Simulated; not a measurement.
# Magnetic state of CeCuSn from several starts, part 3 of 3

A self-consistent run ends on one state, which hangs on the start. Several orders of CeCuSn are therefore started and their energies compared.

Plane-wave spin-polarised DFT; first run at PBE with U = 6 eV on Ce f; each input names its own settings.

So far, largest site moment (μB): step 2 (run 1 (ferro ++)) 0.991; step 3 (order 2, typed as antiferro +−) 0.988; step 5 (start 4: antiferro q=(0,0,1/2) +−+−) 0.993.

In doubt: couplings from runs with rigid moments are approximate, which bears on exchange couplings and what follows from them; a part-filled 4f shell, where there is one, can sit in one of many states (in some of the runs), so energies may not be the lowest and differences between runs may mislead; derivatives with an open 4f shell can jump between states (in some of the runs), which bears on exchange couplings and what follows from them.

### 6. Start 5: antiferro q=(0,1/2,0) +−−+

Level of this step: PBE with U = 6 eV on Ce f; plane-wave spin-polarised DFT, collinear, default PAW files, self-consistent single point.

The shells start from the occupation matrices of the lowest run so far, in the hope that the orders share one orbital state.

This order needs a doubled cell of 12 atoms.

This run holds the same structure in another cell (b 4.583 → 9.165 Å, c 15.374 → 7.687 Å).

File input.yaml:

```yaml
crystal:
  lattice:
    - [4.5826714591, 0.0, 0.0]
    - [-4.582671459, 7.9374198016, 0.0]
    - [0.0, 0.0, 7.68721948]
  atoms:
    - { symbol: Ce, position: [0.0, 0.0, 0.98769657], spin: 1.0 }
    - { symbol: Ce, position: [0.0, 0.5, 0.98769657], spin: -1.0 }
    - { symbol: Ce, position: [0.0, 0.0, 0.48769657], spin: -1.0 }
    - { symbol: Ce, position: [0.0, 0.5, 0.48769657], spin: 1.0 }
    - { symbol: Cu, position: [0.33333333, 0.333333335, 0.29465035] }
    - { symbol: Cu, position: [0.33333333, 0.833333335, 0.29465035] }
    - { symbol: Cu, position: [0.66666667, 0.166666665, 0.79465035] }
    - { symbol: Cu, position: [0.66666667, 0.666666665, 0.79465035] }
    - { symbol: Sn, position: [0.66666667, 0.166666665, 0.22529772] }
    - { symbol: Sn, position: [0.66666667, 0.666666665, 0.22529772] }
    - { symbol: Sn, position: [0.33333333, 0.333333335, 0.72529772] }
    - { symbol: Sn, position: [0.33333333, 0.833333335, 0.72529772] }
magnetization:
  spin_polarized: true
kpoints:
  mp_grid: { grid: [12, 6, 6] }
hamiltonian:
  xc: pbe
  hubbard:
    occupation_matrices:
      a0_more:
        matrix:
          - [0.5625, 0.0, 0.0, 0.0, 0.0, 0.0, 0.4896]
          - [0.0, 0.0047, 0.0, 0.0, 0.0006, 0.0, 0.0]
          - [0.0, 0.0, 0.0047, 0.0006, 0.0, 0.0, 0.0]
          - [0.0, 0.0, 0.0006, 0.0068, 0.0, 0.0, 0.0]
          - [0.0, 0.0006, 0.0, 0.0, 0.0068, 0.0, 0.0]
          - [0.0, 0.0, 0.0, 0.0, 0.0, 0.0039, 0.0]
          - [0.4896, 0.0, 0.0, 0.0, 0.0, 0.0, 0.4314]
      a0_less:
        matrix:
          - [0.002, 0.0, 0.0, 0.0, 0.0, 0.0, 0.0001]
          - [0.0, 0.0044, 0.0, 0.0, 0.0004, 0.0, 0.0]
          - [0.0, 0.0, 0.0044, 0.0004, 0.0, 0.0, 0.0]
          - [0.0, 0.0, 0.0004, 0.0062, 0.0, 0.0, 0.0]
          - [0.0, 0.0004, 0.0, 0.0, 0.0062, 0.0, 0.0]
          - [0.0, 0.0, 0.0, 0.0, 0.0, 0.0038, 0.0]
          - [0.0001, 0.0, 0.0, 0.0, 0.0, 0.0, 0.0035]
      a1_more:
        matrix:
          - [0.5625, 0.0, 0.0, 0.0, 0.0, 0.0, -0.4896]
          - [0.0, 0.0047, 0.0, 0.0, -0.0006, 0.0, 0.0]
          - [0.0, 0.0, 0.0047, -0.0006, 0.0, 0.0, 0.0]
          - [0.0, 0.0, -0.0006, 0.0068, 0.0, 0.0, 0.0]
          - [0.0, -0.0006, 0.0, 0.0, 0.0068, 0.0, 0.0]
          - [0.0, 0.0, 0.0, 0.0, 0.0, 0.0039, 0.0]
          - [-0.4896, 0.0, 0.0, 0.0, 0.0, 0.0, 0.4314]
      a1_less:
        matrix:
          - [0.002, 0.0, 0.0, 0.0, 0.0, 0.0, -0.0001]
          - [0.0, 0.0044, 0.0, 0.0, -0.0004, 0.0, 0.0]
          - [0.0, 0.0, 0.0044, -0.0004, 0.0, 0.0, 0.0]
          - [0.0, 0.0, -0.0004, 0.0062, 0.0, 0.0, 0.0]
          - [0.0, -0.0004, 0.0, 0.0, 0.0062, 0.0, 0.0]
          - [0.0, 0.0, 0.0, 0.0, 0.0, 0.0038, 0.0]
          - [-0.0001, 0.0, 0.0, 0.0, 0.0, 0.0, 0.0035]
    sites:
      - { site: 0, l: f, u_eff: 6.0, starting_ns: [{ spin: up, occupation_matrix: a0_more }, { spin: down, occupation_matrix: a0_less }] }
      - { site: 1, l: f, u_eff: 6.0, starting_ns: [{ spin: up, occupation_matrix: a0_less }, { spin: down, occupation_matrix: a0_more }] }
      - { site: 2, l: f, u_eff: 6.0, starting_ns: [{ spin: up, occupation_matrix: a1_less }, { spin: down, occupation_matrix: a1_more }] }
      - { site: 3, l: f, u_eff: 6.0, starting_ns: [{ spin: up, occupation_matrix: a1_more }, { spin: down, occupation_matrix: a1_less }] }
scf:
  occupations: { method: fermi_dirac, width: 0.05 }
  lower_state_search: "off"
checkpoint:
  write: ground.run
  compress: false
  write_wavefunctions: false
  write_every: 100000
```

Run with:

```console
> dft run input.yaml --threads 4 --pin off --max-ram 8192MiB --backend cpu --events-out ev --progress --plain --runs-dir out
```

Numbers of over 12 decimals in the logs are rounded to 6 here.

What it wrote:

```text
Ce: projections on atomic orbitals take those of the free atom [Kr 4d10] 4f1 5s2 5p6 5d1 6s2, of charge +0.00 (hamiltonian.pseudopotentials.projection_atoms); the dataset's partial waves leave at most 1.4e-5 of an orbital's norm unspanned inside its sphere
[...]
k-point 2 ↑: bands = [... 86 lower, 12.2650, 12.3373, 13.0649, 13.0654, 13.3577, 13.7497, 14.0161, 14.0177, ... 17 higher]
  k-point 99 ↓: bands = [... 86 lower, 12.2528, 12.2528, 12.3016, 12.3016, 13.6562, 13.6562, 13.6881, 13.6881, ... 17 higher]
Bands: 126, of which v1, the nominal top of the filled ones, is band 90 counted from 1 (89 counted from 0)
Initial density: handed on by an earlier stage of this run
Starting moments: Σ|m| = 4 μB on 4 of 12 sites; this step starts from the density that it was given
[key lines of the parts left out:]
SCF converged after 17 iterations
Magnetization: 0.0000 μB (90.0000 up, 90.0000 down)
Free energy (F): -76903.573715 eV
Fermi energy:    13.054354 eV
```

The job ended after 4.3 min (4 threads of Arm Neoverse V2, shared host; peak memory 4.8 GiB).

The run was cut off at the time limit after its SCF loop had closed; no result of it is taken.

### 7. Start 6: antiferro q=(0,1/2,0) +−+−

The shells start from the occupation matrices of the lowest run so far, in the hope that the orders share one orbital state.

The cell is doubled to 12 atoms to hold this order.

This run holds the same structure in another cell (b 4.583 → 9.165 Å, c 15.374 → 7.687 Å).

Edit input.yaml of step 6 so:

```diff
@@ -8,4 +8,4 @@
     - { symbol: Ce, position: [0.0, 0.5, 0.98769657], spin: -1.0 }
-    - { symbol: Ce, position: [0.0, 0.0, 0.48769657], spin: -1.0 }
-    - { symbol: Ce, position: [0.0, 0.5, 0.48769657], spin: 1.0 }
+    - { symbol: Ce, position: [0.0, 0.0, 0.48769657], spin: 1.0 }
+    - { symbol: Ce, position: [0.0, 0.5, 0.48769657], spin: -1.0 }
     - { symbol: Cu, position: [0.33333333, 0.333333335, 0.29465035] }
@@ -65,4 +65,4 @@
       - { site: 1, l: f, u_eff: 6.0, starting_ns: [{ spin: up, occupation_matrix: a0_less }, { spin: down, occupation_matrix: a0_more }] }
-      - { site: 2, l: f, u_eff: 6.0, starting_ns: [{ spin: up, occupation_matrix: a1_less }, { spin: down, occupation_matrix: a1_more }] }
-      - { site: 3, l: f, u_eff: 6.0, starting_ns: [{ spin: up, occupation_matrix: a1_more }, { spin: down, occupation_matrix: a1_less }] }
+      - { site: 2, l: f, u_eff: 6.0, starting_ns: [{ spin: up, occupation_matrix: a1_more }, { spin: down, occupation_matrix: a1_less }] }
+      - { site: 3, l: f, u_eff: 6.0, starting_ns: [{ spin: up, occupation_matrix: a1_less }, { spin: down, occupation_matrix: a1_more }] }
 scf:
```

What it wrote:

```text
Ce: projections on atomic orbitals take those of the free atom [Kr 4d10] 4f1 5s2 5p6 5d1 6s2, of charge +0.00 (hamiltonian.pseudopotentials.projection_atoms); the dataset's partial waves leave at most 1.4e-5 of an orbital's norm unspanned inside its sphere
[...]
k-point 2 ↑: bands = [... 86 lower, 12.2510, 12.3338, 13.0646, 13.0669, 13.3640, 13.7514, 14.0169, 14.0170, ... 17 higher]
  k-point 99 ↓: bands = [... 86 lower, 12.2678, 12.2678, 12.2845, 12.2845, 13.6690, 13.6690, 13.6746, 13.6746, ... 17 higher]
Bands: 126, of which v1, the nominal top of the filled ones, is band 90 counted from 1 (89 counted from 0)
Initial density: handed on by an earlier stage of this run
Starting moments: Σ|m| = 4 μB on 4 of 12 sites; this step starts from the density that it was given
[key lines of the parts left out:]
SCF converged after 17 iterations
Magnetization: 0.0000 μB (90.0000 up, 90.0000 down)
Free energy (F): -76903.588633 eV
Fermi energy:    13.056975 eV
```

Elapsed: 4.3 min, on 4 threads; peak memory 4.7 GiB.

The run was cut off at the time limit after its SCF loop had closed; no result of it is taken.

### 8. The states side by side

Lowest of the starts tried; no proof of the ground state. Ranking, by row:

| typed order | final state | order kept | energy over the lowest (meV an atom) | energy (meV a magnetic atom) | largest moment (μB) | net moment (μB a cell) | atoms |
| --- | --- | --- | --- | --- | --- | --- | --- |
| ferro ++ | ferromagnetic | yes | 0 | 0 | 0.991 | 2.057 | 6 |
| antiferro q=(0,0,1/2) +-+- | antiferromagnetic | yes | 0.417 | 1.25 | 0.993 | 0 | 12 |
| antiferro +- | antiferromagnetic | yes | 0.757 | 2.271 | 0.988 | 0 | 6 |

### 9. Against a Heisenberg model

Couplings from a run on the lowest state (rigid moments), for some of the shells:

| pair | distance (Å) | mean J (meV) | range within the shell (meV) |
| --- | --- | --- | --- |
| Ce–Ce | 3.84 | 1.17 | 0 |
| Ce–Ce | 4.58 | -0.0471 | 0 |
| Ce–Ce | 5.98 | -0.0364 | 0 |
| Ce–Ce | 7.69 | 0.0786 | 0 |
| Ce–Ce | 7.94 | -0.00382 | 0 |
| Ce–Ce | 8.82 | -4.2e-4 | 0.0061 |
| Ce–Ce | 8.95 | -0.00419 | 0 |
| Ce–Ce | 9.17 | -0.0016 | 0 |

With E = −Σ J e·e over ordered pairs, summed pair by pair out to 11.53 Å, the orders cost (meV a magnetic atom):

| typed order | self-consistent | from the couplings |
| --- | --- | --- |
| ferro ++ | 0.0 | 0.0 |
| antiferro q=(0,0,1/2) +-+- | 1.3 | 2.0 |
| antiferro +- | 2.3 | 3.8 |

### 10. Results

| Quantity | Value |
| --- | --- |
| lowest of the finished runs | ferromagnetic (typed ferro ++) |
| largest site moment in that state | 0.991 μB |
| net moment a cell in that state | 2.06 μB |
| next state | antiferromagnetic, 1.25 meV a magnetic atom higher |

**Reading.** Of the runs that finished, the ferromagnetic state from the start «ferro ++» lies lowest, with moments up to 0.991 μB, 1.3 meV a magnetic atom below the next, an antiferromagnetic state. The ranking misses a lower state: the start «antiferro q=(0,1/2,0) +−+−» had converged 0.47 meV an atom below the lowest ranked state before its run was cut in a later stage. When it was cut no result file was written. The two lowest states lie so close that the mesh, the functional or spin–orbit coupling could swap them. The moments on Ce change by no more than 1 % between the orders, so they keep their size. A coupling run on the lowest state with moments reads a negative rotation (-2.4 meV a cell at q = (0.33, 0.33, 0.00) of its cell, a point of a coarse mesh), so another order, collinear or not, may lie lower; for orders in the ranking the self-consistent energies outweigh this reading. The couplings rank the orders as the self-consistent runs do; the largest miss is 1.52 meV, on an order at 2.27 meV. Not in the ranking, since the run did not finish: «antiferro q=(0,1/2,1/2) +−+−», «antiferro q=(0,1/2,0) +−−+» and «antiferro q=(0,1/2,0) +−+−». When it was cut, «antiferro q=(0,1/2,0) +−+−» had a Harris–Foulkes energy 0.47 meV an atom below the lowest ranked state, so the ranking may miss the ground state.

**Limits.** Only free energies at a smearing of 0.05 eV are compared; with states at the Fermi level the differences shift at zero width. Only the starts of this study were tried, which is no proof of the ground state: further patterns and wavevectors are not in the ranking. This is not the lowest state: the start «antiferro q=(0,1/2,0) +−+−» had converged 0.47 meV an atom lower before its run was cut in a later stage, so the results are those of an excited state. The cell is a computed entry of a database, at its computed volume; whether it is the phase that this substance takes at low temperature was not checked, so the results belong to this structure alone. Compounds of Ce, Sm and Yb can be of mixed valence; a U then imposes a local moment that the real crystal need not have. Open f shells have many stationary orbital fillings and no spin–orbit coupling acts here, so the state need not be the lowest and spin-only moments miss the orbital part.

[Logs and program files are shortened in this print: banners, set-up blocks, solver, clock and traceback lines can be left out without a mark of their own.]

[Logs are printed without paths, hosts, clocks, repeated set-up lines and the standing remarks that a program may print on its own settings, such as how far it seeks lower states.]

[Hosts, paths, dates, database ids (printed as entryN), source tags and the programs' standing remarks are cut or masked in the printed files.]

[Where a cell is said to come from a database of computed structures, the database is the Materials Project.]
